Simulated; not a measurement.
# The interstitial Mg_i (void) in CaO (Fm-3m) at charge +1, part 2 of 2

One charge state (+1) of a interstitial in CaO (Fm-3m), run in a cell of 54 host atoms with 1 Mg put in.

Plane-wave PAW DFT, r2SCAN; relaxation and single points of a defect supercell at fixed charge in a uniform background.

So far: Set-up; Relaxing the atoms, r2SCAN.

### 3. Single point

Level of this step: plane-wave PAW DFT, r2SCAN; single point of a charged defect supercell on the structure relaxed with r2SCAN; PAW set soft_1.

Defect states can disperse in a cell of this size, so the energy is taken again at a 2×2×2 shifted mesh, on the relaxed structure. This run also reports how far each state near the gap is spread, and the spin density at the nuclei.

The sampling is now a 2×2×2 shifted mesh.

Input file qp1_M1.point/input.yaml:

```yaml
crystal:
  checkpoint: "../qp1_M1.relax.run"
  host: checkpoint
total_charge: 1
basis:
  ecutwfc: 500
  xc_grid: 2
hamiltonian:
  xc: r2scan
  pseudopotentials: { kind: paw, paw: { folder: soft_1 } }
kpoints:
  mp_grid: { grid: [2, 2, 2], shift: [0.5, 0.5, 0.5] }
magnetization:
  spin_polarized: true
  initial_magnetization: 1
  spin_locking: { lock_magnetization: hard }
scf:
  occupations: { method: fermi_dirac, width: 0.01 }
  max_iter: 80
output:
  forces: true
  eigenvalues: true
  charged_corrections:
    epsilon: 3.85
    static_epsilon: 16.67
    defect_position: [0.083333, 0.75, 0.75]
  eigenstates: { localisation: true }
  populations: true
  efg: {}
checkpoint:
  read: "../qp1_M1.relax.run"
  write: "../qp1_M1.point.run"
  compress: false
  write_wavefunctions: false
  write_every: 100000
```

Launch:

```bash
$ dft run input.yaml --threads 4 --pin off --max-ram 15073MiB --backend cpu --events-out ev --progress --plain --runs-dir out
```

Numbers of over 12 decimals in the logs are rounded to 6 here.

Log:

```text
[...]
crystal.checkpoint: the structure is that of <dir>, a `relax` run, at its step 7: its result, under r2scan at a charge of 1 e; 55 atoms read, 0 with a starting moment; crystal.structure_sha256 for this input is
[...]
Crystal: 55 atoms, lattice volume = 744.345 Å³
Basis set: ecut = 500 eV, 18883 PW (Γ), exchange–correlation on 150×150×150 points (8 copies of the dense FFT grid, shifted against one another)
Bands: 276, of which v1, the nominal top of the filled ones, is band 221 counted from 1 (220 counted from 0)
Symmetry: 1 space group operations
[...]
k-points: 4 of 8 (time reversal used)
[...]
Stability of the state it starts from, as read at its close in the collinear treatment: not read, because the mixer in use, unlike msr1, does not test its closes by its own steps (another_mixer); its run was given moments
Starting moments: Σ|m| = 1 μB on 55 of 55 sites; this step starts from the density that it was given
[...]
SCF iter  10: F=-66572.162214 eV  HF=-66572.162214 eV  |F-HF|=2.84e-9  |Δ(HF+E_count)|=  8.73e-11  Δρ=9.63e-7 (↑9.21e-7 ↓9.63e-7)  dr2=1.32e-8  dr2_τ=4.45e-10  dr2_m=1.04e-10  M=1.000 μB ∫|m|=1.120 μB  ethr=1.06e-11  ⟨swp⟩=3.0  Hψ=5404  notcnv=0
SCF 1 converged in 10 iterations: F = -66572.162214 eV  dr2 = 1.32e-8
[...]
this state was not tested for a lower state beside it, because the mixer in use, unlike msr1, does not test its closes by its own steps (another_mixer; see scf.mixing.algorithm and scf.lower_state_search)
SCF converged after 10 iterations
Magnetization: 1.0000 μB (221.0000 up, 220.0000 down)
Absolute magnetization: 1.1215 μB (∫|ρ↑−ρ↓|, with the PAW one-centre terms)
[...]
Per-site moments (μB) at R_I (Å): [(0.013008, 0.978935), (-0.00115802, 0.984758), (0.013701, 0.980148), [... 52 left out ...]
Free energy (F): -66572.162214 eV
[...]
Internal energy: -66572.160206 eV  (E = F + TS)
E sigma→0 (E₀):  -66572.161210 eV
Entropy (-TS):   -0.002007 eV (-0.036 meV/atom)
Fermi energy:    12.181109 (↑ 12.266396, ↓ 9.802870) eV
[...]
--- Forces (eV/Å), atoms counted from 1 ---
  atom   1  Ca    -0.01621421    -0.02367393     0.04740533
  atom   2  O      0.03098889     0.00906598    -0.01628551
  atom   3  Ca     0.03722036    -0.05182696    -0.01611235
  [... 1 atom left out ...]
  atom   5  Ca     0.03774898     0.01710021    -0.04434914
  [... 6 atoms left out ...]
  atom  12  O      0.01236719     0.02183798    -0.04442159
  atom  13  Ca    -0.06177189    -0.05721742     0.12295304
  [... 2 atoms left out ...]
  atom  16  O     -0.02229097    -0.02441405     0.05034147
  atom  17  Ca     0.01806245     0.01885413    -0.01247671
  atom  18  O      0.00601459     0.00458895     0.00310922
  [... 16 atoms left out ...]
  atom  35  Ca     0.01420569     0.03956924    -0.03977845
  [... 18 atoms left out ...]
  atom  54  O      0.02048523     0.01235305    -0.04365573
  atom  55  Mg    -0.02400365    -0.01725888     0.02912321
  max |Σ_I F_I| component: 4.31e-2 eV/Å
--- PAW observables at the nuclei: V_zz in 10²¹ V/m², potentials from the cell's mean, atoms counted from 1 ---
  [... 4 lines on atoms farther from the defect left out ...]
  atom   3  Ca V_zz =    +1.046430   η = 0.0681   by run symmetry: allowed
            electrostatic potential = -2216.888140 V   contact ρ = 41613.697980 e/Å³   contact ρ_s (e/Å³): all electrons -0.031479, valence -0.008726
  [... 2 lines on atoms farther from the defect left out ...]
  atom   5  Ca V_zz =    +3.925061   η = 0.0275   by run symmetry: allowed
[...]
atom  12  O  V_zz =    +0.446036   η = 0.3345   by run symmetry: allowed
[...]
atom  13  Ca V_zz =    +4.266126   η = 0.0202   by run symmetry: allowed
[...]
atom  16  O  V_zz =    +0.585287   η = 0.0106   by run symmetry: allowed
[...]
atom  17  Ca V_zz =    +3.922829   η = 0.0046   by run symmetry: allowed
[...]
atom  18  O  V_zz =    +0.425272   η = 0.4173   by run symmetry: allowed
[...]
atom  35  Ca V_zz =    +3.896405   η = 0.0245   by run symmetry: allowed
[...]
atom  54  O  V_zz =    +0.435527   η = 0.3450   by run symmetry: allowed
[...]
atom  55  Mg V_zz =    +0.225680   η = 0.0632   by run symmetry: allowed
[...]
--- Charged-cell corrections in eV (Makov–Payne, q = +1.000 e, ε = 3.850 of the electrons, 16.670 with the ions) ---
[...]
E_corr1          = +0.595995  (monopole, q²α_M/2εL)
  F Makov-Payne    = n/a  (the rows are of the electrons' constant alone; dft place-levels tells what screens the charge)
[...]
--- Band table (eV; the first three rows and the last of 8) ---
[...]
[... further k-points left out ...]
--- Löwdin populations: 55 sites ---
  site symbol       q [e]    m [muB]
     0     Ca      8.3313     0.0009
     1      O      7.3599    -0.0021
     2     Ca      8.3320     0.0010
  [... 1 atom left out ...]
     4     Ca      8.3147     0.0010
  [... 6 atoms left out ...]
    11      O      7.3733    -0.0010
    12     Ca      8.3143     0.0012
  [... 2 atoms left out ...]
    15      O      7.3739    -0.0010
    16     Ca      8.3147     0.0011
    17      O      7.3731    -0.0007
  [... 16 atoms left out ...]
    34     Ca      8.3148     0.0010
  [... 18 atoms left out ...]
    53      O      7.3734    -0.0010
    54     Mg      8.4449     0.0031
  spilling = 0.020085 (of n_electrons = 441.000000)
```

It took 4.3 min on 4 threads of Arm Neoverse V1, shared host; peak memory 5.4 GiB.

Under r2SCAN at a 2×2×2 shifted mesh the largest force component on this structure is 0.12 eV/Å, so it isn't at rest in these settings.

States next to the filling edge at the first k-point, on the run's own zero (eigenstates.tsv). The participation number counts the atoms that a state is spread over, of 55; bands count from 0.

| spin | band | energy (eV) | occupation | participation | largest share on | share |
| --- | --- | --- | --- | --- | --- | --- |
| down | 214 | 7.213 | 1.00 | 19.1 | O6 | 0.11 |
| down | 215 | 7.252 | 1.00 | 18.6 | O22 | 0.13 |
| down | 216 | 7.260 | 1.00 | 17.6 | O38 | 0.12 |
| down | 217 | 7.364 | 1.00 | 16.5 | O46 | 0.14 |
| down | 218 | 7.495 | 1.00 | 20.1 | O46 | 0.10 |
| down | 219 | 7.496 | 1.00 | 19.6 | O46 | 0.11 |
| down | 220 | 12.308 | 0.00 | 43.3 | Ca13 | 0.05 |
| down | 221 | 12.329 | 0.00 | 44.7 | Ca35 | 0.04 |
| down | 222 | 12.388 | 0.00 | 43.9 | Ca17 | 0.04 |
| down | 223 | 12.773 | 0.00 | 42.0 | Ca13 | 0.06 |
| down | 224 | 12.786 | 0.00 | 42.7 | Ca5 | 0.04 |
| up | 215 | 7.252 | 1.00 | 18.7 | O22 | 0.13 |
| up | 216 | 7.260 | 1.00 | 17.7 | O38 | 0.12 |
| up | 217 | 7.363 | 1.00 | 16.6 | O46 | 0.14 |
| up | 218 | 7.496 | 1.00 | 20.2 | O46 | 0.10 |
| up | 219 | 7.497 | 1.00 | 19.7 | O46 | 0.11 |
| up | 220 | 12.248 | 0.86 | 42.7 | Ca13 | 0.05 |
| up | 221 | 12.285 | 0.14 | 44.6 | Ca5 | 0.04 |
| up | 222 | 12.345 | 0.00 | 43.8 | Ca15 | 0.04 |
| up | 223 | 12.718 | 0.00 | 41.7 | Ca13 | 0.06 |
| up | 224 | 12.743 | 0.00 | 42.6 | Ca5 | 0.05 |
| up | 225 | 12.787 | 0.00 | 41.7 | Ca17 | 0.05 |

Valence electrons by atom (Löwdin), nearest atoms first, with the excess over far atoms of the same element, which can also hold differences between inequivalent host sites (the log counts sites from 0):

| atom | distance from the centre (Å) | electrons | excess |
| --- | --- | --- | --- |
| Mg55 | 0.03 | 8.445 | - |
| O16 | 1.91 | 7.374 | 0.013 |
| O12 | 1.93 | 7.373 | 0.012 |
| O54 | 1.93 | 7.373 | 0.012 |
| O18 | 1.94 | 7.373 | 0.012 |
| Ca17 | 2.43 | 8.315 | -0.016 |
| Ca35 | 2.44 | 8.315 | -0.016 |
| Ca5 | 2.44 | 8.315 | -0.016 |

The atoms' spheres hold 0.34 of the 1 μB, none over 0.02 μB.

Contact couplings A = (2/3) μ0 ge μB gN μN ρs / (2S h), for each element's most abundant magnetic isotope:

| atom | isotope | distance from the centre (Å) | contact spin density (e/Å³) | A (MHz) |
| --- | --- | --- | --- | --- |
| Mg55 | 25Mg | 0.03 | 0.0763 | -3.1 |
| Ca9 | 43Ca | 5.22 | -0.0396 | 1.8 |
| Ca51 | 43Ca | 5.22 | -0.0396 | 1.8 |
| Ca15 | 43Ca | 5.22 | -0.0383 | 1.7 |
| Ca47 | 43Ca | 5.22 | -0.0366 | 1.6 |
| Ca11 | 43Ca | 5.22 | -0.0351 | 1.6 |
| Ca53 | 43Ca | 5.22 | -0.0351 | 1.6 |
| Ca3 | 43Ca | 3.98 | -0.0315 | 1.4 |
| Ca33 | 43Ca | 3.98 | -0.0314 | 1.4 |
| Ca1 | 43Ca | 3.99 | -0.0313 | 1.4 |

From the caveats of place-levels on the r2SCAN run of this state at a 2×2×2 shifted mesh, each cut to its opening words:

- charge +1 (1 μB): how wide its charge is, is not read beside other atoms or cores, and a band state would take no correction
- charge +1 (1 μB): its alignment with the host at atomic sites is doubtful: the mean over the far sites moves by -0.0853 eV from their farther parts to their nearer, more than [...]
- charge +1 (1 μB): its displacements don't fall off away from the defect: farther atoms stand 0.016 Å off the host's places
- charge +1 (1 μB): its moments are held at its close (magnetization.spin_locking), by a field of 0.076 eV a Bohr magneton, and its energy and levels are of the state that this [...]
- charge +1 (1 μB): flagged: stability check not made

### 4. What came out

```yaml
charge: +1
total_moment: 1.00 μB, locked in the input
energy_gained_in_the_first_finished_relaxation_of_this_state_as_set_up: 6.61 eV, from the start as set up
largest_displacement_from_the_places_given_at_the_start: 0.39 Å
neighbours_of_mg55: O 1.93, O 1.93, O 1.93, O 1.94, Ca 2.44, Ca 2.45, Ca 2.45, Ca 2.45 Å
states_at_the_filling_edge: filled in part
```

What this shows: At charge +1 the cell relaxes by 6.61 eV from its start (a figure that depends in part on that start) in its first finished relaxation; after the last one (r2SCAN) atoms stand up to 0.39 Å from the places given at the start. place-levels (r2SCAN) holds charge +1 at 1 μB, and puts (+2/+1) at 4.07 eV and (+1/0) at 4.25 eV (with band filling) above the valence top, with a gap of 4.20 eV. The energy fell by 6.612 eV from the randomly displaced start; against the sites as typed, Ca13 ends farthest off, by 0.39 Å, once the mean shift is taken out. Against a neutral run at the same places, place-levels reads the difference in charge as wide (3.46 Å where it is widest against the cell, wide from 1.44 Å); the carrier so read can be that of either run. Under r2SCAN at a 2×2×2 shifted mesh, some levels at the filling edge are filled in part, under a smearing of 0.01 eV. Under r2SCAN the spin or a carrier reads as spread out; as far as it is, those hyperfine couplings shrink as the cell grows and aren't those of a centre alone. What this leaves open: r2SCAN makes the gap too small and tends to spread out bound carriers; force components of up to 0.12 eV/Å remain in a run at the final settings.

[Logs are printed without paths, hosts, clocks, repeated set-up lines and the standing remarks that a program may print on its own settings, such as how far it seeks lower states.]

[Hosts, paths, dates, database ids (printed as entryN), source tags and the programs' standing remarks are cut or masked in the printed files.]

[A defect's name tells the site on which it was built; relaxed atoms can leave that site.]

[For some hosts the program warned that the k-mesh of the response run may be too coarse for force constants and the static dielectric constant; such warnings are not shown here.]
